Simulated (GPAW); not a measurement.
# How little is enough? Convergence of the optics of CdTe

Aim: the k-mesh of the sum at mesh points that the static response and the spectrum of CdTe need.

Main program and level: GPAW 26.7.0; DFT, PBE, plane-wave PAW (GPAW data sets), scalar-relativistic, RPA, optical limit.

The database entry behind the starting cell differs from later determinations by our own check (an axis about 1.1 % short against later determinations), so it need not match the best structure at ambient conditions.

## Step 1: The structure

Symmetry: F-43m, No. 216, cubic system. Conventional cell: a = 6.410 Å, b = 6.410 Å, c = 6.410 Å, α = 90.00°, β = 90.00°, γ = 90.00°. Nearest to Te lie 4 Cd at 2.78 Å. Cd has 4 Te at 2.78 Å nearest. Farther neighbours and most contacts between anions are not listed.

Structure file:

```
Te Cd
1.0
     0.00000    3.20500    3.20500
     3.20500    0.00000    3.20500
     3.20500    3.20500    0.00000
Te Cd
1 1
Direct
  0.75000 0.75000 0.75000
  0.00000 0.00000 0.00000
```

## Step 2: Ground state

The self-consistent density comes first; it also tells whether there is a gap, which decides the occupations and the need for a Drude term.

Contents of gs.py:

```python
from ase import Atoms
from ase.dft.bandgap import bandgap
from gpaw import GPAW, PW, FermiDirac

atoms = Atoms(['Te', 'Cd'],
              cell=[[0.000000000000, 3.205000000000, 3.205000000000],
                    [3.205000000000, 0.000000000000, 3.205000000000],
                    [3.205000000000, 3.205000000000, 0.000000000000]],
              scaled_positions=[[0.750000000000, 0.750000000000, 0.750000000000],
                                [0.000000000000, 0.000000000000, 0.000000000000]],
              pbc=[True, True, True])
atoms.calc = GPAW(mode=PW(550), xc='PBE', kpts={'size': (7, 7, 7), 'gamma': True},
                  occupations=FermiDirac(0.05), maxiter=150, txt='gs.txt')
print('energy (eV)', atoms.get_potential_energy())
print('Fermi level (eV)', atoms.calc.get_fermi_level())
print('valence electrons', atoms.calc.get_number_of_electrons())
print('gap (eV)', bandgap(atoms.calc, output=None)[0])
print('direct gap (eV)', bandgap(atoms.calc, direct=True, output=None)[0])
atoms.calc.write('gs.gpw')
```

Started as:

```sh
$ OMP_NUM_THREADS=1 python gs.py
```

Numbers of over 12 decimals in the logs are rounded to 6 here.

Log:

```text
__  _  _
 | _ |_)|_||  |
 |__||  | ||/\| - 26.7.0

Versions:
  Python: 3.12.14
  ASE:    3.29.0
  Numpy:  2.5.5
  Scipy:  1.18.1
  Libxc:  7.0.0

Input parameters:
  mode=PW(ecut=550.0),
  kpts=MonkhorstPack(size=(7, 7, 7), gamma=True),
  maxiter=150,
  occupations=Occupations(name='fermi-dirac', width=0.05, fixmagmom=False),
  xc=XC(name='PBE')

Diagonalizing LCAO Hamiltonian
Converting LCAO to pw mode

[...]
|          1 |        -4.271 |     2.000 |
|          2 |        -4.271 |     2.000 |
[...]
|         11 |         8.660 |     0.000 |
|         12 |         8.660 |     0.000 |

Gap: 0.871 eV
Transition (v -> c):
  (s=0, k=0, n=8, [0.00, 0.00, 0.00]) -> (s=0, k=0, n=9, [0.00, 0.00, 0.00])
No difference between direct/indirect transitions

--- standard output ---
energy (eV) -5.009922
Fermi level (eV) 4.553544
valence electrons 18.0
gap (eV) 0.871307
direct gap (eV) 0.871307
[key lines of the parts left out:]
Converged in 9 steps
Free energy:      -5.009923
dipole moment: (-16.509095, -16.509095, -16.509095)  # |e|*Ang
```

Elapsed: 9.1 s, on 1 thread of Arm Neoverse V1, shared host; peak memory 0.15 GiB.

There is a gap, 0.87 eV on this mesh (points off the mesh can give less), so no carriers' term is needed.

## Step 3: Bands for the response

At the fixed density, many empty bands are solved on the mesh of the response, since the spectrum sums over them.

Contents of nscf.py:

```python
from ase.dft.bandgap import bandgap
from gpaw import GPAW, FermiDirac

calc = GPAW('gs.gpw').fixed_density(kpts={'size': (11, 11, 11), 'gamma': True}, nbands=52, convergence={'bands': 46},
                                    occupations=FermiDirac(0.001), txt='nscf.txt')
print('gap (eV)', bandgap(calc, output=None)[0])
print('direct gap (eV)', bandgap(calc, direct=True, output=None)[0])
print('top band over the Fermi level (eV)', min(calc.get_eigenvalues(kpt=k)[45] for k in range(len(calc.get_ibz_k_points()))) - calc.get_fermi_level())
calc.write('full.gpw', mode='all')
```

Started as:

```sh
$ OMP_NUM_THREADS=1 python nscf.py
```

Log:

```text
Diagonalizing LCAO Hamiltonian
Converting LCAO to pw mode
convergence criteria:
- Maximum integral of absolute [eigenst]ate change: 4e-08 eV^2 / valence electron
maximum number of iterations: 150

SCF iterations
|iter     |      energy | eigst |  dens |
|iter:   1||             | +3.87 |       |
|iter:   2||             | +2.49 |       |
|iter:   3||             | +1.52 |       |
[...]
|iter:  13||             | -6.70 |       |
|iter:  14||             | -7.26 |       |
|iter:  15||             | -7.65c|       |
SCF steps: 15
  __  _  _
 | _ |_)|_||  |
 |__||  | ||/\| - 26.7.0

Versions:
  Python: 3.12.14
  ASE:    3.29.0
  Numpy:  2.5.5
  Scipy:  1.18.1
  Libxc:  7.0.0

Input parameters:
  mode=PW(ecut=550.0),
  convergence={'bands': 46},
  gpts=array([25, 25, 25]),
  kpts=MonkhorstPack(size=(11, 11, 11), gamma=True),
  maxiter=150,
  nbands=52,
  occupations=Occupations(name='fermi-dirac', width=0.001, fixmagmom=False),
  parallel={},
  xc=XC(name='PBE')

--- standard output ---
gap (eV) 0.871307
direct gap (eV) 0.871307
top band over the Fermi level (eV) 32.720576
```

It took 2.2 min on 1 thread; peak memory 0.26 GiB.

## Step 4: Dielectric function, RPA

Local fields let the induced charge screen the field inside the cell, which as a rule lowers ε, most along directions where the density is uneven.

Contents of df.py:

```python
from gpaw.response.df import DielectricFunction

df = DielectricFunction('full.gpw', frequencies={'type': 'nonlinear', 'domega0': 0.03, 'omega2': 8},
                        ecut=70,
                        eta=0.12,
                        nbands=46,
                        txt='df.txt')
for direction in ['x']:
    df.get_dielectric_function(xc='RPA', direction=direction, filename=f'df_{direction}.csv')
```

Started as:

```sh
$ OMP_NUM_THREADS=1 python df.py
```

Log:

```text
Using integrator: PointIntegrator
NonLinearFrequencyDescriptor(from 0.000 to 47.253 eV, 458 points)
Nonperiodic BCs:  [False False False]
Using integrator: PointIntegrator
NonLinearFrequencyDescriptor(from 0.000 to 47.253 eV, 458 points)
Nonperiodic BCs:  [False False False]

Calculating chi0 body with:
    Ground state adapter containing:
    Number of spins: 1
    Number of kpoints: 1331
    Number of irreducible kpoints: 56
    Number of completely occupied states: 9
    Number of partially occupied states: 9

    Linear response parametrization:
    q_c: [0.0, 0.0, 0.0]
[...]
Calculating chi0 optical extensions with:
    Ground state adapter containing:
    Number of spins: 1
    Number of kpoints: 1331
    Number of irreducible kpoints: 56
    Number of completely occupied states: 9
    Number of partially occupied states: 9

    Linear response parametrization:
    Number of frequency points: 458
    Planewave cutoff: 70.0
    Number of bands: 46
    Number of planewaves: 89
    Broadening (eta): 0.12
Integrating chi0 head and wings.

Symmetries of q_c:
    Direct symmetries (Uq -> q): 24
    Indirect symmetries (TUq -> q): 24
In total 48 allowed symmetries.

56 groups of equivalent kpoints. 95.792637% reduction.

Integral kind: spectral function wings
```

Run time: 16 s. Hardware: 1 thread; peak memory 0.4 GiB.

The Im ε, E ∥ x has structure finer than the step of the table below, so its rows give means over 0.25 eV, whole bins alone (the curve runs from 0 to 14.0 eV). Peaks (eV: height): 2.663: 8.06, 3.220: 8.83, 4.607: 12.6, 5.077: 10.6, 6.334: 6.66.

Sum at mesh points, not converged in k; values under the direct gap are tails of Lorentzian lines. Table of Im ε, E ∥ x by photon energy; means over each step:

photon energy (eV), Im ε, E ∥ x and a bar:
```
     0.25        0.1 
     0.50        0.3 #
     0.75        1.2 ###
     1.00        1.3 ###
     1.25        0.8 ##
     1.50        2.3 ######
     1.75        1.9 #####
     2.00        2.5 #######
     2.25        3.3 #########
     2.50        5.0 #############
     2.75        6.7 ##################
     3.00        6.0 ################
     3.25        8.1 ######################
     3.50        5.9 ################
     3.75        6.2 #################
     4.00        7.0 ###################
     4.25        7.5 ####################
     4.50       11.2 ##############################
     4.75       11.0 #############################
     5.00       10.0 ###########################
     5.25        7.6 ####################
     5.50        4.8 #############
     5.75        6.0 ################
     6.00        5.9 ################
     6.25        6.3 #################
     6.50        5.6 ###############
     6.75        4.1 ###########
     7.00        3.7 ##########
     7.25        3.6 #########
     7.50        3.3 #########
     7.75        2.4 ######
     8.00        2.4 ######
     8.25        2.1 #####
     8.50        1.9 #####
     8.75        1.7 ####
     9.00        1.5 ####
     9.25        1.3 ###
     9.50        1.2 ###
     9.75        1.3 ###
    10.00        1.3 ###
    10.25        1.0 ##
    10.50        0.9 ##
    10.75        0.9 ##
    11.00        1.0 ##
    11.25        0.9 ##
    11.50        0.9 ##
    11.75        0.9 ##
    12.00        0.8 ##
    12.25        0.7 ##
    12.50        0.6 #
    12.75        0.7 ##
    13.00        0.7 ##
    13.25        0.7 ##
    13.50        0.7 ##
    13.75        0.6 #
```

## Step 5: K-mesh of the sum at mesh points

A plain sum over mesh points converges slowly, because sharp features of the joint density of states are sampled at few places.

df.py is that of step 4.

Each run of this series follows a band step on its own mesh, and only the first axis is run.

```tsv
k-mesh of the sum at mesh points	electronic dielectric constant ε∞, mean over x, y and z (by symmetry where fewer were run)	against the last (%)	curve against the last (%)	time	memory (GiB)
5×5×5	14.3	+80.76	60.5	31 s	0.39
6×6×6	11.37	+43.69	35.8	46 s	0.39
7×7×7	9.883	+24.94	31.3	57 s	0.39
8×8×8	9.084	+14.84	25.7	81 s	0.39
9×9×9	8.625	+9.04	20.6	96 s	0.39
11×11×11	8.175	+3.34	11.6	2.5 min	0.4
13×13×13	7.993	+1.04	9.5	3.7 min	0.4
15×15×15	7.91	+0.00	0.0	5.3 min	0.41
```

The curve's departure is the area between Im ε of a run and of the last, over the area under the last, as far as both reach. Times are for 1 thread of Arm Neoverse V1, shared host, the bands' step included.

The Im ε has structure finer than the step of the table below, so its rows give means over 0.5 eV, whole bins alone (the curve runs from 0 to 14.0 eV). Peaks (eV: height): 5×5×5 0.88: 21.1, 2.36: 17.0, 2.66: 17.2, 3.55: 8.28, 4.33: 20.9, 6.02: 9.95, 7.27: 6.61; 9×9×9 0.88: 3.77, 1.77: 4.48, 2.62: 6.70, 3.47: 8.21, 4.38: 13.1, 5.17: 9.37; 15×15×15 2.98: 8.08, 4.79: 12.4.

The runs together. Im ε against photon energy; means over each step:

```tsv
photon energy (eV)	5×5×5	9×9×9	15×15×15
0.5	2.94	0.581	0.205
1.0	10.8	2.03	0.856
1.5	1.40	1.62	1.71
2.0	3.31	2.60	2.58
2.5	14.3	5.94	4.78
3.0	4.35	6.03	7.24
3.5	5.64	6.89	6.20
4.0	9.64	6.35	6.82
4.5	15.7	11.3	10.8
5.0	4.25	8.03	8.91
5.5	4.22	7.60	6.26
6.0	7.32	5.46	6.15
6.5	3.52	5.07	5.24
7.0	4.36	3.87	3.76
7.5	4.00	3.26	3.13
8.0	3.05	2.34	2.33
8.5	2.12	1.78	1.86
9.0	1.36	1.47	1.45
9.5	1.04	1.35	1.41
10.0	0.676	1.23	1.08
10.5	1.16	0.866	0.993
11.0	1.06	0.909	0.905
11.5	0.737	1.00	0.930
12.0	0.789	0.725	0.753
12.5	0.795	0.646	0.680
13.0	0.864	0.758	0.705
13.5	0.556	0.672	0.660
```

The last two runs still differ by 1.0 %, so the k-mesh of the sum at mesh points isn't converged to 1 % within this series. The curve still moves by 9 % between the last two runs.

## Step 6: Summary of results

```yaml
k_mesh_of_the_sum_at_mesh_points: not converged (7.910, 5.3 min)
```

In words:  Not converged here: k-mesh of the sum at mesh points. The cheapest run is off by 80.8 %. The other settings weren't varied here. Convergence concerns the numerics only. Excitons and phonon-assisted transitions are missing; PBE gaps are as a rule too small, which pulls the onset down and ε∞ up. Spin-orbit coupling is left out although heavy atoms are present. In this version of GPAW the matrix elements of the optical limit are incomplete, which can lower ε − 1 by up to a tenth where first-row anions or d states rule, and shift it by more in d metals. In the base run the sum runs over mesh points 0.15 Å⁻¹ apart with no interpolation, so peaks are partly noise of the mesh; over so small a direct gap single mesh points weigh heavily, so ε∞, n and their changes from run to run can be far off.

[Machine, clock and banner lines and Python warnings are left out of the logs.]

[Logs are printed without paths, hosts, clocks, repeated set-up lines and the standing remarks that a program may print on its own settings, such as how far it seeks lower states.]

[Hosts, paths, dates, database ids (printed as entryN), source tags and the programs' standing remarks are cut or masked in the printed files.]
